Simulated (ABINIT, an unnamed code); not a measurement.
# Quasiparticle gap of KMgH3 (Pm-3m) in ABINIT, part 2 of 3

How does a plane-wave GW calculation on KMgH3 (Pm-3m) run from the first input to the gap?

ABINIT 10.8.3.22 (patched build); LDA and many-body steps on it, plane waves. Known limits of the many-body steps: not at the basis limit; coarse k mesh.

So far. Step 2 (Ground state): The gap is indirect, with the least direct gap 2.17 eV higher.

### Step 3. Bands along the symmetry lines

Level of this step: DFT, LDA, plane waves, norm-conserving pseudopotentials (ABINIT).

The cheap functional maps the bands first; the places of the edges decide which points the dearer methods must see.

run.abi

```
acell 3*1.0 Angstrom
rprim 
  4.025000000000 0.000000000000 0.000000000000
  0.000000000000 4.025000000000 0.000000000000
  0.000000000000 0.000000000000 4.025000000000
ntypat 3
znucl 19 12 1
natom 5
typat 1 2 3 3 3
xred 
  0.000000000000 0.000000000000 0.000000000000
  0.500000000000 0.500000000000 0.500000000000
  0.000000000000 0.500000000000 0.500000000000
  0.500000000000 0.000000000000 0.500000000000
  0.500000000000 0.500000000000 0.000000000000
pp_dirpath "pseudos"
pseudos "K.upf, Mg.upf, H.upf"
ecut 38
iscf -2
irdden 1
kptopt 0
nkpt 50
kpt 
  0.00000000 0.00000000 0.00000000
  0.00000000 0.06250000 0.00000000
  0.00000000 0.12500000 0.00000000
  0.00000000 0.18750000 0.00000000
  0.00000000 0.25000000 0.00000000
  0.00000000 0.31250000 0.00000000
  0.00000000 0.37500000 0.00000000
  0.00000000 0.43750000 0.00000000
  0.00000000 0.50000000 0.00000000
  0.06250000 0.50000000 0.00000000
  0.12500000 0.50000000 0.00000000
  0.18750000 0.50000000 0.00000000
  0.25000000 0.50000000 0.00000000
  0.31250000 0.50000000 0.00000000
  0.37500000 0.50000000 0.00000000
  0.43750000 0.50000000 0.00000000
  0.50000000 0.50000000 0.00000000
  0.43750000 0.43750000 0.00000000
  0.37500000 0.37500000 0.00000000
  0.31250000 0.31250000 0.00000000
  0.25000000 0.25000000 0.00000000
  0.18750000 0.18750000 0.00000000
  0.12500000 0.12500000 0.00000000
  0.06250000 0.06250000 0.00000000
  0.00000000 0.00000000 0.00000000
  0.06250000 0.06250000 0.06250000
  0.12500000 0.12500000 0.12500000
  0.18750000 0.18750000 0.18750000
  0.25000000 0.25000000 0.25000000
  0.31250000 0.31250000 0.31250000
  0.37500000 0.37500000 0.37500000
  0.43750000 0.43750000 0.43750000
  0.50000000 0.50000000 0.50000000
  0.43750000 0.50000000 0.43750000
  0.37500000 0.50000000 0.37500000
  0.31250000 0.50000000 0.31250000
  0.25000000 0.50000000 0.25000000
  0.18750000 0.50000000 0.18750000
  0.12500000 0.50000000 0.12500000
  0.06250000 0.50000000 0.06250000
  0.00000000 0.50000000 0.00000000
  0.50000000 0.50000000 0.50000000
  0.50000000 0.50000000 0.43750000
  0.50000000 0.50000000 0.37500000
  0.50000000 0.50000000 0.31250000
  0.50000000 0.50000000 0.25000000
  0.50000000 0.50000000 0.18750000
  0.50000000 0.50000000 0.12500000
  0.50000000 0.50000000 0.06250000
  0.50000000 0.50000000 0.00000000
istwfk *1
nband 18
nbdbuf 2
tolwfr 1e-08
nstep 40
prtwf 0
prtvol 0
indata_prefix "in"
outdata_prefix "out"
tmpdata_prefix "tmp"
```

Started as:

```console
$ abinit run.abi > log
```

Numbers of over 12 decimals in the logs are rounded to 6 here.

The log of the run:

```text
.Version 10.8.3.22 of ABINIT. v10.8.2 released Aug 2026.

 Symmetries : space group Pm -3 m (#221); Bravais cP (primitive cubic)
[... echo of the input left out ...]
== DATASET  1 ==================================================================
-   mpi_nproc: 1, omp_nthreads: -1 (-1 if OMP is not activated)

--- !DatasetInfo
iteration_state: {dtset: 1, }
dimensions: {natom: 5, nkpt: 50, mband: 18, nsppol: 1, nspinor: 1, nspden: 1, mpw: 4956, }
cutoff_energies: {ecut:  38.0, pawecutdg:  -1.0, }
electrons: {nelect:   2.20000000E+01, charge:   0.00000000E+00, occopt:   1.00000000E+00, tsmear:   1.00000000E-02, }

 Real(R)+Recip(G) space primitive vectors, cartesian coordinates (Bohr,Bohr^-1):
 R(1)=  7.6061477  0.0000000  0.0000000  G(1)=  0.1314726  0.0000000  0.0000000
 R(2)=  0.0000000  7.6061477  0.0000000  G(2)=  0.0000000  0.1314726  0.0000000
 R(3)=  0.0000000  0.0000000  7.6061477  G(3)=  0.0000000  0.0000000  0.1314726
 Unit cell volume ucvol=  4.4004213E+02 bohr^3
 Angles (23,13,12)=  9.00000000E+01  9.00000000E+01  9.00000000E+01 degrees

 getcut: wavevector=  0.0000  0.0000  0.0000  ngfft=  45  45  45
         ecut(hartree)=     38.000   => boxcut(ratio)=   2.08464

--- Pseudopotential description ------------------------------------------------
- K Generated using ONCVPSP code by D. R. Hamann
- 19.00000   9.00000  180309                  znucl, zion, pspdat
12 -1012 2 -1 2170                            pspcod,pspxc,lmax,lloc,mmax
     nproj     2     2     2
  pspatm : epsatm=    8.21740868
         --- l  ekb(1:nproj) -->
             0   10.940065    0.829722
             1    4.437415    0.568178
             2   -3.386874   -1.066382
 pspatm: atomic psp has been read  and splines computed

- Mg Generated using ONCVPSP code by D. R. Hamann
- 12.00000  10.00000  180309                  znucl, zion, pspdat
12 -1012 1 -1 1510                            pspcod,pspxc,lmax,lloc,mmax
     nproj     2     2     0
  pspatm : epsatm=    9.23542517
         --- l  ekb(1:nproj) -->
[...]
pspatm: atomic psp has been read  and splines computed

- H Generated using ONCVPSP code by D. R. Hamann
-  1.00000   1.00000  180309                  znucl, zion, pspdat
12 -1012 1 -1 1180                            pspcod,pspxc,lmax,lloc,mmax
     nproj     2     1     0
  pspatm : epsatm=    0.35439867
         --- l  ekb(1:nproj) -->
[...]
1   -0.275071
 pspatm: atomic psp has been read  and splines computed

--------------------------------------------------------------------------------

================================================================================
 prteigrs : about to open file out_EIG
 Non-SCF case, kpt    1 (  0.00000  0.00000  0.00000), residuals and eigenvalues=
  6.16E-09  2.43E-09  5.73E-09  9.93E-09  4.74E-09  1.32E-09  3.59E-09  4.78E-09
[...]
Non-SCF case, kpt   49 (  0.50000  0.50000  0.06250), residuals and eigenvalues=
[...]
Non-SCF case, kpt   50 (  0.50000  0.50000  0.00000), residuals and eigenvalues=
[...]
-3.9555E-01 -3.8683E-01 -4.2754E-02 -4.9424E-03 -4.9424E-03  1.8848E-01
  2.8969E-01  3.1081E-01  3.1081E-01  3.4808E-01  3.9705E-01  3.9705E-01

--- !ResultsGS
iteration_state: {dtset: 1, }
comment   : Summary of ground state results
lattice_vectors:
- [  7.6061477,   0.0000000,   0.0000000, ]
- [  0.0000000,   7.6061477,   0.0000000, ]
- [  0.0000000,   0.0000000,   7.6061477, ]
lattice_lengths: [   7.60615,    7.60615,    7.60615, ]
lattice_angles: [ 90.000,  90.000,  90.000, ] # degrees, (23, 13, 12)
lattice_volume:   4.4004213E+02
convergence: {deltae:  0.000E+00, res2:  0.000E+00, residm:  9.992E-09, diffor:  0.000E+00, }
etotal    :  -9.09794901E+01
entropy   :   0.00000000E+00
fermie    :   6.84931933E-02
cartesian_stress_tensor: null
pressure_GPa: null
xred      :
- [  0.0000E+00,   0.0000E+00,   0.0000E+00,  K]
- [  5.0000E-01,   5.0000E-01,   5.0000E-01, Mg]
- [  0.0000E+00,   5.0000E-01,   5.0000E-01,  H]
- [  5.0000E-01,   0.0000E+00,   5.0000E-01,  H]
- [  5.0000E-01,   5.0000E-01,   0.0000E+00,  H]
cartesian_forces: null
force_length_stats: {min: null, max: null, mean: null, }

 Integrated electronic density in atomic spheres:
 ------------------------------------------------
 Atom  Sphere_radius  Integrated_density
[...]
================================================================================

 ----iterations are completed or convergence reached----

 Mean square residual over all n,k,spin=   55.868E-10; max=  99.922E-10
 reduced coordinates (array xred) for    5 atoms
[...]
0.500000000000      0.000000000000      0.500000000000
       0.500000000000      0.500000000000      0.000000000000

 cartesian coordinates (angstrom) at end:
    1      0.000000     0.000000     0.000000
    2      2.012500     2.012500     2.012500
    3      0.000000     2.012500     2.012500
    4      2.012500     0.000000     2.012500
    5      2.012500     2.012500     0.000000
 length scales=  1.889726125908  1.889726125908  1.889726125908 bohr
              =  1.000000000000  1.000000000000  1.000000000000 angstroms
 prteigrs : about to open file out_EIG
 Eigenvalues (hartree) for nkpt=  50  k points:
 kpt#   1, nband= 18, wtk=  1.00000, kpt=  0.0000  0.0000  0.0000 (reduced coord)
[...]
kpt#   2, nband= 18, wtk=  1.00000, kpt=  0.0000  0.0625  0.0000 (reduced coord)
[...]
kpt#   3, nband= 18, wtk=  1.00000, kpt=  0.0000  0.1250  0.0000 (reduced coord)
[...]
kpt#  49, nband= 18, wtk=  1.00000, kpt=  0.5000  0.5000  0.0625 (reduced coord)
[...]
0.40033    0.40033
 kpt#  50, nband= 18, wtk=  1.00000, kpt=  0.5000  0.5000  0.0000 (reduced coord)
  -2.64076   -1.44361   -1.44361   -1.44356   -0.98808   -0.39555   -0.39555   -0.38683
  -0.04275   -0.00494   -0.00494    0.18848    0.28969    0.31081    0.31081    0.34808
   0.39705    0.39705

== END DATASET(S) ==============================================================
================================================================================

 -outvars: echo values of variables after computation  --------
            nband          18
             nkpt          50
          spgroup         221
 [... the other variables as echoed above ...]

 Calculation completed.
```

This step gave:

```
gap                        : 2.048 eV
k of the valence top       : 0, 0.5, 0
k of the conduction bottom : 0.5, 0.5, 0.5
least direct gap           : 4.216 eV
```

The gap is 2.048 eV, as in the run before at this level.

Electronic bands along the path, in eV, zero at the top of the highest filled band:

```
    point  band 8  band 9  band 10  band 11  band 12  band 13  band 14  band 15
        Γ  -12.43   -5.63    -0.49    -0.49     5.49     5.49     5.49     7.83
  halfway  -12.42   -5.05    -1.43    -0.27     5.28     5.28     5.95     6.54
        X  -12.41   -3.94    -2.88     0.00     5.05     5.05     5.54     7.31
  halfway  -12.40   -3.62    -2.48    -0.92     4.49     5.54     5.57     7.13
        M  -12.39   -3.03    -2.00    -2.00     3.27     6.02     6.59     6.59
  halfway  -12.41   -4.55    -1.39    -0.97     4.70     5.46     5.61     7.44
        Γ  -12.43   -5.63    -0.49    -0.49     5.49     5.49     5.49     7.83
  halfway  -12.51   -4.11    -1.36    -1.36     3.43     5.97     5.97     7.16
        R  -12.58   -2.17    -2.17    -2.17     2.05     5.36     5.36     5.36
  halfway  -12.49   -3.30    -2.28    -1.34     3.93     4.82     5.31     6.78
        X  -12.41   -3.94    -2.88     0.00     5.05     5.05     5.54     7.31
jump to R  -12.58   -2.17    -2.17    -2.17     2.05     5.36     5.36     5.36
  halfway  -12.48   -2.66    -2.08    -2.08     3.50     4.12     5.82     5.82
        M  -12.39   -3.03    -2.00    -2.00     3.27     6.02     6.59     6.59
```

The electronic bands as a text plot (rows in eV, shown from -8.0 to 7.1 only):

```
    6.8 |  ++ ++ +++++++++++   +      ++            ++  +
    6.2 |   ++       ++++++   ++     +++++        ++  ++      +++
    5.6 |++++ +++++++     +++++++++++     ++++++++++++++++++++  +
    4.9 |    +++++++        ++++   ++      +++  +++++ ++++++   +
    4.3 |           +      +         +               +      +++
    3.7 |            +  +++           ++++        +++        +++
    3.0 |             ++                  +++    +          +   +
    2.4 |                                    +  +         ++
    1.8 |                                     ++
    1.1 |
    0.5 |
   -0.1 |  ********                                     **
   -0.7 |***       **       ************             ***
   -1.4 |   *        *    *****         ***       ***
   -2.0 |    **      ******                **********     *******
   -2.6 |      ******                      ***   *   ***** *****
   -3.3 |            ******               *       ****          *
   -3.9 |      ******      *            **            ****
   -4.5 |    **             **        **
   -5.2 |  **                 **     *
   -5.8 |**                     *****
   -6.4 |
   -7.1 |
   -7.7 |
         Γ      X      M          Γ            R        X|R     M
```

### Step 4. Empty states on the mesh, 2×2×2 mesh, 126 bands

The sums over transitions need many empty states on a uniform mesh; this step solves for them.

run.abi

```
acell 3*1.0 Angstrom
rprim 
  4.025000000000 0.000000000000 0.000000000000
  0.000000000000 4.025000000000 0.000000000000
  0.000000000000 0.000000000000 4.025000000000
ntypat 3
znucl 19 12 1
natom 5
typat 1 2 3 3 3
xred 
  0.000000000000 0.000000000000 0.000000000000
  0.500000000000 0.500000000000 0.500000000000
  0.000000000000 0.500000000000 0.500000000000
  0.500000000000 0.000000000000 0.500000000000
  0.500000000000 0.500000000000 0.000000000000
pp_dirpath "pseudos"
pseudos "K.upf, Mg.upf, H.upf"
ecut 38
ngkpt 2 2 2
nshiftk 1
shiftk 0 0 0
kptopt 1
chksymbreak 0
iscf -2
irdden 1
istwfk *1
nband 126
nbdbuf 10
tolwfr 1e-09
nstep 60
prtvol 0
indata_prefix "in"
outdata_prefix "out"
tmpdata_prefix "tmp"
```

Started as:

```console
$ abinit run.abi > log
```

The log of the run:

```text
.Version 10.8.3.22 of ABINIT. v10.8.2 released Aug 2026.

 Symmetries : space group Pm -3 m (#221); Bravais cP (primitive cubic)
[... echo of the input left out ...]
== DATASET  1 ==================================================================
-   mpi_nproc: 1, omp_nthreads: -1 (-1 if OMP is not activated)

--- !DatasetInfo
iteration_state: {dtset: 1, }
dimensions: {natom: 5, nkpt: 4, mband: 126, nsppol: 1, nspinor: 1, nspden: 1, mpw: 4950, }
cutoff_energies: {ecut:  38.0, pawecutdg:  -1.0, }
electrons: {nelect:   2.20000000E+01, charge:   0.00000000E+00, occopt:   1.00000000E+00, tsmear:   1.00000000E-02, }

 Real(R)+Recip(G) space primitive vectors, cartesian coordinates (Bohr,Bohr^-1):
 R(1)=  7.6061477  0.0000000  0.0000000  G(1)=  0.1314726  0.0000000  0.0000000
 R(2)=  0.0000000  7.6061477  0.0000000  G(2)=  0.0000000  0.1314726  0.0000000
 R(3)=  0.0000000  0.0000000  7.6061477  G(3)=  0.0000000  0.0000000  0.1314726
 Unit cell volume ucvol=  4.4004213E+02 bohr^3
 Angles (23,13,12)=  9.00000000E+01  9.00000000E+01  9.00000000E+01 degrees

 getcut: wavevector=  0.0000  0.0000  0.0000  ngfft=  45  45  45
         ecut(hartree)=     38.000   => boxcut(ratio)=   2.08464

--- Pseudopotential description ------------------------------------------------
- K Generated using ONCVPSP code by D. R. Hamann
- 19.00000   9.00000  180309                  znucl, zion, pspdat
12 -1012 2 -1 2170                            pspcod,pspxc,lmax,lloc,mmax
     nproj     2     2     2
  pspatm : epsatm=    8.21740868
         --- l  ekb(1:nproj) -->
             0   10.940065    0.829722
             1    4.437415    0.568178
             2   -3.386874   -1.066382
 pspatm: atomic psp has been read  and splines computed

- Mg Generated using ONCVPSP code by D. R. Hamann
- 12.00000  10.00000  180309                  znucl, zion, pspdat
12 -1012 1 -1 1510                            pspcod,pspxc,lmax,lloc,mmax
     nproj     2     2     0
  pspatm : epsatm=    9.23542517
         --- l  ekb(1:nproj) -->
[...]
pspatm: atomic psp has been read  and splines computed

- H Generated using ONCVPSP code by D. R. Hamann
-  1.00000   1.00000  180309                  znucl, zion, pspdat
12 -1012 1 -1 1180                            pspcod,pspxc,lmax,lloc,mmax
     nproj     2     1     0
  pspatm : epsatm=    0.35439867
         --- l  ekb(1:nproj) -->
[...]
1   -0.275071
 pspatm: atomic psp has been read  and splines computed

--------------------------------------------------------------------------------

================================================================================
 prteigrs : about to open file out_EIG
 Non-SCF case, kpt    1 (  0.00000  0.00000  0.00000), residuals and eigenvalues=
  2.46E-10  8.81E-11  1.02E-10  6.71E-10  1.10E-10  1.12E-10  9.83E-11  7.97E-10
  4.41E-10  2.83E-10  5.37E-10  2.95E-10  5.31E-10  7.35E-10  4.06E-11  6.98E-10
  3.66E-11  7.55E-11  7.21E-10  6.24E-10  2.42E-10  2.83E-10  6.57E-10  8.85E-10
[...]
3.28E-06  1.56E-05  1.57E-04  3.21E-05  4.82E-05  1.16E-04
 -2.6408E+00 -1.4436E+00 -1.4436E+00 -1.4436E+00 -9.8901E-01 -3.8838E-01
 -3.8838E-01 -3.8838E-01 -1.3851E-01  5.0327E-02  5.0327E-02  2.7012E-01
[...]
2.9068E+00  2.9068E+00  2.9070E+00  2.9179E+00  2.9445E+00  2.9463E+00
 prteigrs : prtvol=0 or 1, do not print more k-points.

--- !ResultsGS
iteration_state: {dtset: 1, }
comment   : Summary of ground state results
lattice_vectors:
- [  7.6061477,   0.0000000,   0.0000000, ]
- [  0.0000000,   7.6061477,   0.0000000, ]
- [  0.0000000,   0.0000000,   7.6061477, ]
lattice_lengths: [   7.60615,    7.60615,    7.60615, ]
lattice_angles: [ 90.000,  90.000,  90.000, ] # degrees, (23, 13, 12)
lattice_volume:   4.4004213E+02
convergence: {deltae:  0.000E+00, res2:  0.000E+00, residm:  9.983E-10, diffor:  0.000E+00, }
etotal    :  -9.09794901E+01
entropy   :   0.00000000E+00
fermie    :   6.84931933E-02
cartesian_stress_tensor: null
pressure_GPa: null
xred      :
- [  0.0000E+00,   0.0000E+00,   0.0000E+00,  K]
- [  5.0000E-01,   5.0000E-01,   5.0000E-01, Mg]
- [  0.0000E+00,   5.0000E-01,   5.0000E-01,  H]
- [  5.0000E-01,   0.0000E+00,   5.0000E-01,  H]
- [  5.0000E-01,   5.0000E-01,   0.0000E+00,  H]
cartesian_forces: null
force_length_stats: {min: null, max: null, mean: null, }

 Integrated electronic density in atomic spheres:
 ------------------------------------------------
 Atom  Sphere_radius  Integrated_density
[...]
================================================================================

 ----iterations are completed or convergence reached----

 Mean square residual over all n,k,spin=   35.734E-11; max=  99.830E-11
 reduced coordinates (array xred) for    5 atoms
[...]
0.500000000000      0.000000000000      0.500000000000
       0.500000000000      0.500000000000      0.000000000000

 cartesian coordinates (angstrom) at end:
    1      0.000000     0.000000     0.000000
    2      2.012500     2.012500     2.012500
    3      0.000000     2.012500     2.012500
    4      2.012500     0.000000     2.012500
    5      2.012500     2.012500     0.000000
 length scales=  1.889726125908  1.889726125908  1.889726125908 bohr
              =  1.000000000000  1.000000000000  1.000000000000 angstroms
 prteigrs : about to open file out_EIG
 Eigenvalues (hartree) for nkpt=   4  k points:
 kpt#   1, nband=126, wtk=  0.12500, kpt=  0.0000  0.0000  0.0000 (reduced coord)
[...]
2.64519    2.64519    2.67729    2.67729    2.71196    2.71196    2.71196    2.75776
   2.75776    2.75776    2.77217    2.79156    2.79156    2.87155    2.87156    2.87156
   2.90677    2.90679    2.90702    2.91785    2.94454    2.94626
 prteigrs : prtvol=0 or 1, do not print more k-points.

== END DATASET(S) ==============================================================
================================================================================

 -outvars: echo values of variables after computation  --------
            nband         126
             nkpt           4
          spgroup         221
 [... the other variables as echoed above ...]

 Calculation completed.
```

Numbers from this step:

* gap: 2.048 eV
* k of the valence top: 0.5, 0, 0
* k of the conduction bottom: 0.5, 0.5, 0.5
* least direct gap: 4.216 eV
* k points computed: 4
* lowest point of the top converged band, above the valence top: 70.7572 eV

On this mesh the gap is 2.048 eV.

(Continued in part 3 of 3.)

[Paths, hosts, dates, memory and timing lines, banners, echoed tables and standing remarks are left out of the program output.]

[Logs are printed without paths, hosts, clocks, repeated set-up lines and the standing remarks that a program may print on its own settings, such as how far it seeks lower states.]

[Runs of the session that timed out or met a known fault of the program may be left out.]

[Hosts, paths, dates, database ids (printed as entryN), source tags and the programs' standing remarks are cut or masked in the printed files.]

[G0W0 gaps are taken among the corrected bands and points alone; a level outside them can change the order at an edge.]

[Where the unnamed code stands beside ABINIT at settings called matched, ABINIT's density can come from a denser mesh and the files from another edition; pairs whose starting gaps differed by over 0.03 eV were left out, so agreement reads better than it is.]
